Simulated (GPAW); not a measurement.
Records of electronic-structure calculations.

## Dielectric function and optical constants of BeSe

The structure is cubic, space group F-43m (No. 216). The conventional cell has a = 5.070 Å, b = 5.070 Å, c = 5.070 Å, α = 90.00°, β = 90.00°, γ = 90.00°. Nearest to Se lie 4 Be at 2.20 Å. Nearest to Be lie 4 Se at 2.20 Å. Farther neighbours and most contacts between anions are not listed.

```yaml
method: DFT, PBE, plane-wave PAW (GPAW data sets), scalar-relativistic, RPA, optical limit (and 2 further levels or steps)
program: GPAW 26.7.0
settings_of_one_run: response mesh 12×12×12, line width 0.15 eV, local field cutoff 50 eV, cutoff 500 eV, RPA kernel
cost: 3 runs, 25 s in all on 1 thread of Arm Neoverse V2, shared host (the runs of this entry)
notes: The database entry behind the starting cell differs from later determinations by our own check (about 1.3 % short). Excitons and phonon-assisted transitions are missing; PBE gaps are as a rule too small, which pulls the onset down and ε∞ up. Distinct maxima of Im ε, read by a parabola through the highest points, lie at 6.30 eV (17), 7.06 eV (13) and 11.02 eV (2.6).
electronic_dielectric_constant_eps_infinity_mean_over_x_y_and_z_by_symmetry_where_fewer_were_run_rpa: 5.66
main_peak_of_im_epsilon_first_axis: 6.30 eV
```

At this level (PBE, RPA) BeSe has ε∞ = 5.66 and n = 2.39 at 1550 nm, and Im ε peaks at 6.3 eV. On the mesh the gap is 2.53 eV and the least direct gap 4.70 eV, so on this mesh the band edges lie at different points.

[Machine, clock and banner lines and Python warnings are left out of the logs.]

[Logs are printed without paths, hosts, clocks, repeated set-up lines and the standing remarks that a program may print on its own settings, such as how far it seeks lower states.]

[Hosts, paths, dates, database ids (printed as entryN), source tags and the programs' standing remarks are cut or masked in the printed files.]
